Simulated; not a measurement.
# Mo_Al (−1) in a 72-atom cell of AlN (P6_3mc)

One charge state (−1) of a substitutional impurity in AlN (P6_3mc), run in a cell of 72 host atoms with 1 Al taken out and 1 Mo put in.

Program: an electronic-structure code. Level of theory: plane-wave PAW DFT, r2SCAN; relaxation and single points of a defect supercell at fixed charge in a uniform background. Results are calculated unless marked as measured.

**1. The structure**

The cell holds 72 atoms: 35 Al, 36 N and 1 Mo. Cell: a = 9.320 Å, b = 9.320 Å, c = 9.956 Å, α = 90.0°, β = 90.0°, γ = 120.0°. It derives from AlN (space group P6_3mc). Nearest the centre at fractional (0.444, 0.556, 0.500): Mo34 at 0.00 Å, N11 at 1.89 Å, N43 at 1.89 Å, N35 at 1.89 Å, N40 at 1.90 Å, Al9 at 3.07 Å, Al13 at 3.07 Å, Al41 at 3.07 Å. The cell carries charge −1.

As a file:

```xyz
72
Lattice="9.3196 0.0000 0.0000 -4.6598 8.0710 0.0000 0.0000 0.0000 9.9565" Properties=species:S:1:pos:R:3 pbc="T T T"
Al    1.5533    0.8968    2.4852
Al    0.0000    1.7936    4.9743
N     1.5533    0.8968    4.3848
N     0.0000    1.7936    1.8957
Al    1.5533    0.8968    7.4634
Al    0.0000    1.7936    9.9525
N     1.5533    0.8968    9.3631
N     0.0000    1.7936    6.8739
Al    0.0000    3.5871    2.4852
Al   -1.5533    4.4839    4.9743
N     0.0000    3.5871    4.3848
N    -1.5533    4.4839    1.8957
Al    0.0000    3.5871    7.4634
Al   -1.5533    4.4839    9.9525
N     0.0000    3.5871    9.3631
N    -1.5533    4.4839    6.8739
Al   -1.5533    6.2774    2.4852
Al   -3.1065    7.1742    4.9743
N    -1.5533    6.2774    4.3848
N    -3.1065    7.1742    1.8957
Al   -1.5533    6.2774    7.4634
Al   -3.1065    7.1742    9.9525
N    -1.5533    6.2774    9.3631
N    -3.1065    7.1742    6.8739
Al    4.6598    0.8968    2.4852
Al    3.1065    1.7936    4.9743
N     4.6598    0.8968    4.3848
N     3.1065    1.7936    1.8957
Al    4.6598    0.8968    7.4634
Al    3.1065    1.7936    9.9525
N     4.6598    0.8968    9.3631
N     3.1065    1.7936    6.8739
Al    3.1065    3.5871    2.4852
Mo    1.5533    4.4839    4.9743
N     3.1065    3.5871    4.3848
N     1.5533    4.4839    1.8957
Al    3.1065    3.5871    7.4634
Al    1.5533    4.4839    9.9525
N     3.1065    3.5871    9.3631
N     1.5533    4.4839    6.8739
Al    1.5533    6.2774    2.4852
Al    0.0000    7.1742    4.9743
N     1.5533    6.2774    4.3848
N     0.0000    7.1742    1.8957
Al    1.5533    6.2774    7.4634
Al    0.0000    7.1742    9.9525
N     1.5533    6.2774    9.3631
N     0.0000    7.1742    6.8739
Al    7.7663    0.8968    2.4852
Al    6.2130    1.7936    4.9743
N     7.7663    0.8968    4.3848
N     6.2130    1.7936    1.8957
Al    7.7663    0.8968    7.4634
Al    6.2130    1.7936    9.9525
N     7.7663    0.8968    9.3631
N     6.2130    1.7936    6.8739
Al    6.2130    3.5871    2.4852
Al    4.6598    4.4839    4.9743
N     6.2130    3.5871    4.3848
N     4.6598    4.4839    1.8957
Al    6.2130    3.5871    7.4634
Al    4.6598    4.4839    9.9525
N     6.2130    3.5871    9.3631
N     4.6598    4.4839    6.8739
Al    4.6598    6.2774    2.4852
Al    3.1065    7.1742    4.9743
N     4.6598    6.2774    4.3848
N     3.1065    7.1742    1.8957
Al    4.6598    6.2774    7.4634
Al    3.1065    7.1742    9.9525
N     4.6598    6.2774    9.3631
N     3.1065    7.1742    6.8739
```

Screening for the image-charge correction: ε∞ = (4.49, 4.49, 4.72), ε0 = (8.15, 8.15, 9.65), computed on the host (DFPT, PBEsol, on the r2SCAN cell), and a cell off the functional's own equilibrium shifts the ionic part.

The cell's shortest repeat is 9.3 Å.

**2. Relaxation, r2SCAN**

Random displacements of about 0.05 Å break the site symmetry at the start, so that the relaxation can reach a distorted minimum if there is one. Forces are taken at one point at (¼, ¼, ¼). The cell holds 1 electron more than the neutral one, with a uniform background that keeps it neutral on the whole.

qm1.relax/input.yaml

```yaml
crystal:
  lattice:
    - [9.31956554, 9.0e-08, 0.0]
    - [-4.65978284, 8.07098046, 0.0]
    - [0.0, 0.0, 9.95647772]
  atoms:
    - { symbol: Al, position: [0.22222222, 0.11111111, 0.24960167] }
    - { symbol: Al, position: [0.11111111, 0.22222222, 0.49960167] }
    - { symbol: "N", position: [0.22222222, 0.11111111, 0.44039833] }
    - { symbol: "N", position: [0.11111111, 0.22222222, 0.19039833] }
    - { symbol: Al, position: [0.22222222, 0.11111111, 0.74960167] }
    - { symbol: Al, position: [0.11111111, 0.22222222, 0.99960167] }
    - { symbol: "N", position: [0.22222222, 0.11111111, 0.94039833] }
    - { symbol: "N", position: [0.11111111, 0.22222222, 0.69039833] }
    - { symbol: Al, position: [0.22222222, 0.44444444, 0.24960167] }
    - { symbol: Al, position: [0.11111111, 0.55555556, 0.49960167] }
    - { symbol: "N", position: [0.22222222, 0.44444444, 0.44039833] }
    - { symbol: "N", position: [0.11111111, 0.55555556, 0.19039833] }
    - { symbol: Al, position: [0.22222222, 0.44444444, 0.74960167] }
    - { symbol: Al, position: [0.11111111, 0.55555556, 0.99960167] }
    - { symbol: "N", position: [0.22222222, 0.44444444, 0.94039833] }
    - { symbol: "N", position: [0.11111111, 0.55555556, 0.69039833] }
    - { symbol: Al, position: [0.22222222, 0.77777778, 0.24960167] }
    - { symbol: Al, position: [0.11111111, 0.88888889, 0.49960167] }
    - { symbol: "N", position: [0.22222222, 0.77777778, 0.44039833] }
    - { symbol: "N", position: [0.11111111, 0.88888889, 0.19039833] }
    - { symbol: Al, position: [0.22222222, 0.77777778, 0.74960167] }
    - { symbol: Al, position: [0.11111111, 0.88888889, 0.99960167] }
    - { symbol: "N", position: [0.22222222, 0.77777778, 0.94039833] }
    - { symbol: "N", position: [0.11111111, 0.88888889, 0.69039833] }
    - { symbol: Al, position: [0.55555556, 0.11111111, 0.24960167] }
    - { symbol: Al, position: [0.44444444, 0.22222222, 0.49960167] }
    - { symbol: "N", position: [0.55555556, 0.11111111, 0.44039833] }
    - { symbol: "N", position: [0.44444444, 0.22222222, 0.19039833] }
    - { symbol: Al, position: [0.55555556, 0.11111111, 0.74960167] }
    - { symbol: Al, position: [0.44444444, 0.22222222, 0.99960167] }
    - { symbol: "N", position: [0.55555556, 0.11111111, 0.94039833] }
    - { symbol: "N", position: [0.44444444, 0.22222222, 0.69039833] }
    - { symbol: Al, position: [0.55555556, 0.44444444, 0.24960167] }
    - { symbol: Mo, position: [0.44444444, 0.55555556, 0.49960167] }
    - { symbol: "N", position: [0.55555556, 0.44444444, 0.44039833] }
    - { symbol: "N", position: [0.44444444, 0.55555556, 0.19039833] }
    - { symbol: Al, position: [0.55555556, 0.44444444, 0.74960167] }
    - { symbol: Al, position: [0.44444444, 0.55555556, 0.99960167] }
    - { symbol: "N", position: [0.55555556, 0.44444444, 0.94039833] }
    - { symbol: "N", position: [0.44444444, 0.55555556, 0.69039833] }
    - { symbol: Al, position: [0.55555556, 0.77777778, 0.24960167] }
    - { symbol: Al, position: [0.44444444, 0.88888889, 0.49960167] }
    - { symbol: "N", position: [0.55555556, 0.77777778, 0.44039833] }
    - { symbol: "N", position: [0.44444444, 0.88888889, 0.19039833] }
    - { symbol: Al, position: [0.55555556, 0.77777778, 0.74960167] }
    - { symbol: Al, position: [0.44444444, 0.88888889, 0.99960167] }
    - { symbol: "N", position: [0.55555556, 0.77777778, 0.94039833] }
    - { symbol: "N", position: [0.44444444, 0.88888889, 0.69039833] }
    - { symbol: Al, position: [0.88888889, 0.11111111, 0.24960167] }
    - { symbol: Al, position: [0.77777778, 0.22222222, 0.49960167] }
    - { symbol: "N", position: [0.88888889, 0.11111111, 0.44039833] }
    - { symbol: "N", position: [0.77777778, 0.22222222, 0.19039833] }
    - { symbol: Al, position: [0.88888889, 0.11111111, 0.74960167] }
    - { symbol: Al, position: [0.77777778, 0.22222222, 0.99960167] }
    - { symbol: "N", position: [0.88888889, 0.11111111, 0.94039833] }
    - { symbol: "N", position: [0.77777778, 0.22222222, 0.69039833] }
    - { symbol: Al, position: [0.88888889, 0.44444444, 0.24960167] }
    - { symbol: Al, position: [0.77777778, 0.55555556, 0.49960167] }
    - { symbol: "N", position: [0.88888889, 0.44444444, 0.44039833] }
    - { symbol: "N", position: [0.77777778, 0.55555556, 0.19039833] }
    - { symbol: Al, position: [0.88888889, 0.44444444, 0.74960167] }
    - { symbol: Al, position: [0.77777778, 0.55555556, 0.99960167] }
    - { symbol: "N", position: [0.88888889, 0.44444444, 0.94039833] }
    - { symbol: "N", position: [0.77777778, 0.55555556, 0.69039833] }
    - { symbol: Al, position: [0.88888889, 0.77777778, 0.24960167] }
    - { symbol: Al, position: [0.77777778, 0.88888889, 0.49960167] }
    - { symbol: "N", position: [0.88888889, 0.77777778, 0.44039833] }
    - { symbol: "N", position: [0.77777778, 0.88888889, 0.19039833] }
    - { symbol: Al, position: [0.88888889, 0.77777778, 0.74960167] }
    - { symbol: Al, position: [0.77777778, 0.88888889, 0.99960167] }
    - { symbol: "N", position: [0.88888889, 0.77777778, 0.94039833] }
    - { symbol: "N", position: [0.77777778, 0.88888889, 0.69039833] }
  host:
    repeats: [3, 3, 2]
    atoms:
      - { symbol: Al, position: [0.66666667, 0.33333333, 0.49920333] }
      - { symbol: Al, position: [0.33333333, 0.66666667, 0.99920333] }
      - { symbol: "N", position: [0.66666667, 0.33333333, 0.88079667] }
      - { symbol: "N", position: [0.33333333, 0.66666667, 0.38079667] }
total_charge: -1
basis:
  ecutwfc: 500
  xc_grid: 2
hamiltonian:
  xc: r2scan
  pseudopotentials: { kind: paw, paw: { folder: soft_1 } }
kpoints:
  mp_grid: { grid: [1, 1, 1], shift: [0.25, 0.25, 0.25] }
scf:
  occupations: { method: fixed }
  max_iter: 60
output:
  forces: true
  charged_corrections:
    epsilon: [4.49, 4.49, 4.72]
    static_epsilon: [8.15, 8.15, 9.65]
    defect_position: [0.444444, 0.555556, 0.499602]
relax:
  f_tol: 0.02
  max_steps: 80
  random_displacement: { amplitude: 0.05, seed: 2638 }
checkpoint:
  write: "../qm1.relax.run"
  compress: false
  write_wavefunctions: true
  write_every: 100000
```

Command:

```
$ dft run input.yaml --threads 4 --pin off --max-ram 15073MiB --backend cpu --events-out ev --progress --plain --runs-dir out
```

Numbers of over 12 decimals in the logs are rounded to 6 here.

Output:

```text
[... repeated set-up lines and file paths are left out, and long positions are rounded to six places ...]
Engine: dft, aarch64-unknown-linux-gnu
Pseudopotentials: kind: paw
Pseudopotential: Al, paw, valence charge 3, recommended cutoff 500 eV (meta_gga), soft_1/Al.paw
Pseudopotential: N, paw, valence charge 5, recommended cutoff 500 eV (meta_gga), soft_1/N.paw
Pseudopotential: Mo, paw, valence charge 14, recommended cutoff 500 eV (meta_gga), soft_1/Mo.paw
Functional definition: r2SCAN
  parameter k0 = 0.174
  parameter k1 = 0.065
  parameter a1 = 4.9479
  exchange = r2scan_x(k0 = k0, k1 = k1, a1 = a1)
  correlation = r2scan_c
Crystal: 72 atoms, lattice volume = 748.907 Å³
Basis set: ecut = 500 eV, 18913 PW (Γ), exchange–correlation on 144×144×150 points (8 copies of the dense FFT grid, shifted against one another)
Bands: 222, of which v1, the nominal top of the filled ones, is band 150 counted from 1 (149 counted from 0)
Symmetry: 1 space group operations
k-points: 1
Non-local potential: Al, projectors of the file, l = 0: 2, l = 1: 2, l = 2: 1
Non-local potential: N, projectors of the file, l = 0: 2, l = 1: 2, l = 2: 1
Non-local potential: Mo, projectors of the file, l = 0: 3, l = 1: 2, l = 2: 2, l = 3: 1
PAW form: soft (Blöchl's): semilocal exchange-correlation on the pseudo side does not see the compensation charge
PAW frozen core: Al, regenerated for the run's functional (the file was generated under x = pbe(κ = 0.804, μ = 0.219515), c = pbe(β = 0.066725))
PAW frozen core: N, regenerated for the run's functional (the file was generated under x = pbe(κ = 0.804, μ = 0.219515), c = pbe(β = 0.066725))
PAW frozen core: Mo, regenerated for the run's functional (the file was generated under x = pbe(κ = 0.804, μ = 0.219515), c = pbe(β = 0.066725))
PAW one-centre angular grid: Al, 302 points (default); XC on 160 Gauss nodes
PAW one-centre angular grid: N, 302 points (default); XC on 160 Gauss nodes
PAW one-centre angular grid: Mo, 590 points (default); XC on 160 Gauss nodes
Initial density: superposition of atomic densities (chi_scale 0.1, normalization cell, long waves kept (reshape's long-wave potential 0.08 eV rms))
Initial wavefunctions: pseudopotential atomic-orbital guess
Functional: x = r2scan, c = r2scan; τ floored in thin density (d = 2e-4 eV/Å³)
SCF iter   1: F=—  HF=-37865.417507 eV  |F-HF|=—  |Δ(HF+E_count)|=         —  Δρ=1.32e-1  dr2=1.59e2  dr2_τ=1.93e1  ethr=3.10e-3  ⟨swp⟩=5.0  Hψ=835  notcnv=0  defer=68
preconditioner: auto → Resta (q_TF=auto, 2.342 Å⁻¹)  ε∞=3.4  [insulator: Δε(μ)=0.372 eV  Ē_g=14.995 eV  n_scr=162 (ndim 8)  ℏωp=23.2 eV  f_vac=0.000  ε∞_Penn≈3.4]
SCF iter   2: F=—  HF=-37827.764246 eV  |F-HF|=—  |Δ(HF+E_count)|=    3.77e1  Δρ=4.68e-2  dr2=1.11e1  dr2_τ=3.52e0  ethr=3.10e-3  ⟨swp⟩=4.0  Hψ=534  notcnv=0  defer=67
SCF iter   3: F=—  HF=-37831.450620 eV  |F-HF|=—  |Δ(HF+E_count)|=    3.69e0  Δρ=2.37e-2  dr2=2.75e0  dr2_τ=1.54e-1  ethr=3.10e-3  ⟨swp⟩=3.0  Hψ=325  notcnv=0  defer=69
SCF iter   4: F=—  HF=-37831.786150 eV  |F-HF|=—  |Δ(HF+E_count)|=   3.36e-1  Δρ=4.04e-3  dr2=1.54e-1  dr2_τ=2.24e-2  ethr=9.18e-4  ⟨swp⟩=3.0  Hψ=304  notcnv=0  defer=69
SCF iter   5: F=—  HF=-37831.770141 eV  |F-HF|=—  |Δ(HF+E_count)|=   1.60e-2  Δρ=2.35e-3  dr2=8.35e-2  dr2_τ=6.57e-3  ethr=5.15e-5  ⟨swp⟩=3.0  Hψ=384  notcnv=0  defer=70
SCF iter   6: F=—  HF=-37831.762908 eV  |F-HF|=—  |Δ(HF+E_count)|=   7.23e-3  Δρ=7.76e-4  dr2=4.86e-3  dr2_τ=7.60e-4  ethr=2.78e-5  ⟨swp⟩=4.0  Hψ=172  notcnv=0  defer=70
SCF iter   7: F=—  HF=-37831.762317 eV  |F-HF|=—  |Δ(HF+E_count)|=   5.91e-4  Δρ=2.98e-4  dr2=9.39e-4  dr2_τ=2.97e-5  ethr=1.62e-6  ⟨swp⟩=3.0  Hψ=373  notcnv=0  defer=70
SCF iter   8: F=—  HF=-37831.762377 eV  |F-HF|=—  |Δ(HF+E_count)|=   6.03e-5  Δρ=8.47e-5  dr2=6.22e-5  dr2_τ=6.16e-6  ethr=3.13e-7  ⟨swp⟩=2.0  Hψ=267  notcnv=0  defer=70
SCF iter   9: F=-37831.762374 eV  HF=-37831.762376 eV  |F-HF|=2.27e-6  |Δ(HF+E_count)|=   1.15e-6  Δρ=2.27e-5  dr2=4.74e-6  dr2_τ=4.91e-7  ethr=3.33e-9  ⟨swp⟩=5.0  Hψ=609  notcnv=0
SCF 1 converged in 9 iterations: F = -37831.762374 eV  dr2 = 4.74e-6
  greatest PAW one-centre occupation: 1.000 electrons in one spin orbital (limit 2), on the Mo atom at site 33 (counted from 0), in its partial waves of l = 0
relax step   1: F+E_penalty+E_count = -37831.76237400 eV  Δ(F+E_penalty+E_count) = +0.000e0 eV  max|allowed force component| = 6.366e0 eV/Å  Δτ_max = 0.0000 Å  (9 SCF iters, dr2 threshold 1.00e-5 eV, accepted)
[...]
relax step   2: F+E_penalty+E_count = -37835.08952181 eV  Δ(F+E_penalty+E_count) = -3.327e0 eV  max|allowed force component| = 2.959e0 eV/Å  Δτ_max = 0.1640 Å  (7 SCF iters, dr2 threshold 1.00e-4 eV, accepted)
relax step   3: F+E_penalty+E_count = -37836.39443371 eV  Δ(F+E_penalty+E_count) = -1.305e0 eV  max|allowed force component| = 1.819e0 eV/Å  Δτ_max = 0.1937 Å  (7 SCF iters, dr2 threshold 1.00e-4 eV, accepted)
relax step   4: F+E_penalty+E_count = -37836.65140584 eV  Δ(F+E_penalty+E_count) = -2.570e-1 eV  max|allowed force component| = 4.902e-1 eV/Å  Δτ_max = 0.1801 Å  (7 SCF iters, dr2 threshold 1.00e-4 eV, accepted)
relax step   5: F+E_penalty+E_count = -37836.71509381 eV  Δ(F+E_penalty+E_count) = -6.369e-2 eV  max|allowed force component| = 1.507e-1 eV/Å  Δτ_max = 0.0558 Å  (6 SCF iters, dr2 threshold 1.74e-5 eV, accepted)
relax step   6: F+E_penalty+E_count = -37836.70580717 eV  Δ(F+E_penalty+E_count) = +9.287e-3 eV  max|allowed force component| = 2.381e-1 eV/Å  Δτ_max = 0.0234 Å  (7 SCF iters, dr2 threshold 1.65e-6 eV, rejected (line search))
relax step   7: F+E_penalty+E_count = -37836.71825663 eV  Δ(F+E_penalty+E_count) = -3.163e-3 eV  max|allowed force component| = 3.533e-2 eV/Å  Δτ_max = 0.0115 Å  (7 SCF iters, accepted)
[...]
relax step   8: F+E_penalty+E_count = -37836.71861675 eV  Δ(F+E_penalty+E_count) = -3.601e-4 eV  max|allowed force component| = 1.338e-2 eV/Å  Δτ_max = 0.0052 Å  (6 SCF iters, accepted)
NSCF: frozen V_eff on 1 k-points
the band table was solved once a step of the walk had ended and its energy, with any forces and stress, was formed, with the checks that follow a solve (1191 applications of the Hamiltonian). They found nothing against the state; [...]
iter 1 solved again at ethr=2.68e-11 eV; its pass at ethr=3.10e-3 eV (dr2=8.05e-8 eV) is discarded
SCF iter   1: F=—  HF=-37836.718617 eV  |F-HF|=—  |Δ(HF+E_count)|=         —  Δρ=2.60e-6  dr2=8.08e-8  dr2_τ=1.10e-8  ethr=2.68e-11  ⟨swp⟩=1.0  Hψ=619  notcnv=0
SCF iter   2: F=-37836.718617 eV  HF=-37836.718617 eV  |F-HF|=5.33e-9  |Δ(HF+E_count)|=   9.42e-9  Δρ=1.02e-6  dr2=1.19e-8  dr2_τ=3.69e-9  ethr=2.68e-11  ⟨swp⟩=4.0  Hψ=528  notcnv=0
SCF 9 converged in 2 iterations: F = -37836.718617 eV  dr2 = 1.19e-8
NSCF: frozen V_eff on 1 k-points
the band table was solved once a step of the walk had ended and its energy, with any forces and stress, was formed, with the checks that follow a solve (784 applications of the Hamiltonian). They found nothing against the state; [...]
SCF converged after 2 iterations
Free energy (F): -37836.718617 eV
Harris-Foulkes:  -37836.718617 eV  (|F-HF|=5.33e-9)
Internal energy: -37836.718617 eV  (E = F + TS)
E sigma→0 (E₀):  -37836.718617 eV
Fermi energy:    10.579965 eV
--- Per-component energies (eV) ---
  E_band       = 264.516136
  E_kinetic    = 6101.575132
  E_local      = -9305.227385  (includes V_loc(G=0)·N_el)
  E_nonlocal   = 1716.957029
  E_hartree    = 3514.498154
  E_xc         = -3612.677734
  E_vxc        = -4471.798331  (∫ρ·V_xc dr)
  E_paw        = -24536.208021  (= ΣΔE_a)
  E_vpaw       = -1047.843605  (= ΣTr[D̂ρ^β])
  E_aug_tail   = 0.000399  (compensation charges beyond the density's cutoff)
  E_vtau       = 241.859634  (kinetic-family band-sum trace: ∫τ·v_τ [+ j·A + Jᵃ·Aᵃ] dr)
  E_ewald      = -11712.246873
  E_core_change = -3.389317  (= ΣΔE_core)
  E_smearing   = -0.000000  (= −TS)
  E_closure    = 0.000000  (closes the sum)
  E_deformation_potential = -17.509447  (in the stress; not in F)
  Σ components = -37836.718617   (vs F -37836.718617, Δ=0.00e0)
--- Forces (eV/Å), atoms counted from 1 ---
  atom   1  Al     0.00046157    -0.00066859    -0.00038178
  atom   2  Al    -0.00013807     0.00237689    -0.00064306
  [... 6 atoms left out ...]
  atom   9  Al     0.00549702     0.00262863     0.01181172
  [... 1 atom left out ...]
  atom  11  N     -0.01015928    -0.01343579     0.00475440
  [... 1 atom left out ...]
  atom  13  Al    -0.00136399     0.00199801     0.00247342
  [... 20 atoms left out ...]
  atom  34  Mo     0.00620206    -0.00198519     0.00265910
  atom  35  N     -0.00254687    -0.00061810     0.00078864
  [... 1 atom left out ...]
  atom  37  Al     0.00146596     0.00061087     0.00612173
  [... 2 atoms left out ...]
  atom  40  N     -0.00495785     0.00574840    -0.00261036
  atom  41  Al    -0.00290437    -0.00354935     0.00226889
  [... 1 atom left out ...]
  atom  43  N      0.00482773     0.00071246     0.00334688
  [... 1 atom left out ...]
  atom  45  Al    -0.00072455    -0.00149352     0.00453064
  [... 27 atoms left out ...]
  max |Σ_I F_I| component: 7.00e-2 eV/Å
--- Charged-cell corrections in eV (Makov–Payne, q = -1.000 e, ε = [8.150, 8.150, 9.650]) ---
  F (periodic)     = -37836.718617  (uncorrected; the corrections below are reported, never added to it)
  E_corr1          = +0.262777  (monopole, q²α_M/2ε̄L, of the cell on which ε is isotropic)
  F Makov-Payne    = -37836.455839  (F + E_corr1; no measured alignment; for a localised charge, not one spread in a band: unchecked)
  no potential alignment in this run, which stands beside a crystal: run the host's input off dft write-host-input, and read the two finished runs by dft place-levels (neither reads a slab, a wire or a sheet, whose cell leaves a vacuum)
--- Band table (eV) ---
  k-point 0: bands = ["-52.0757", "-25.8400", "-25.8377", "-25.1149", [... 214 left out ...] "18.0011", "18.0489", "18.0840", "18.1787"]
--- Relaxed structure (8 steps of the walk, 7 accepted, 0 SCFs on fresh bases) ---
  F+E_penalty+E_count = -37836.71861675 eV   max|allowed force component| = 1.338e-2 eV/Å
  atoms:
    - { symbol: Al, position: [0.223867, 0.113714, 0.250341] }
    - { symbol: Al, position: [0.108093, 0.220289, 0.502964] }
    [... 6 atoms left out ...]
    - { symbol: Al, position: [0.219303, 0.443567, 0.250392] }
    [... 1 atom left out ...]
    - { symbol: N, position: [0.192953, 0.430733, 0.436582] }
    [... 1 atom left out ...]
    - { symbol: Al, position: [0.227086, 0.447450, 0.746147] }
    [... 20 atoms left out ...]
    - { symbol: Mo, position: [0.445675, 0.555955, 0.449197] }
    - { symbol: N, position: [0.571416, 0.430188, 0.436400] }
    [... 1 atom left out ...]
    - { symbol: Al, position: [0.554317, 0.447221, 0.746256] }
    [... 2 atoms left out ...]
    - { symbol: N, position: [0.445480, 0.556201, 0.687241] }
    - { symbol: Al, position: [0.557872, 0.782088, 0.250624] }
    [... 1 atom left out ...]
    - { symbol: N, position: [0.570948, 0.808797, 0.436840] }
    [... 1 atom left out ...]
    - { symbol: Al, position: [0.554183, 0.774585, 0.746109] }
    [... 27 atoms left out ...]
```

The job ended after 2 min (4 threads of Arm Neoverse V1, shared host; peak memory 1.7 GiB; 7.6 min of CPU time).

(Continued in part 2 of 2.)

[Logs are printed without paths, hosts, clocks, repeated set-up lines and the standing remarks that a program may print on its own settings, such as how far it seeks lower states.]

[Hosts, paths, dates, database ids (printed as entryN), source tags and the programs' standing remarks are cut or masked in the printed files.]

[A defect's name tells the site on which it was built; relaxed atoms can leave that site.]

[For some hosts the program warned that the k-mesh of the response run may be too coarse for force constants and the static dielectric constant; such warnings are not shown here.]
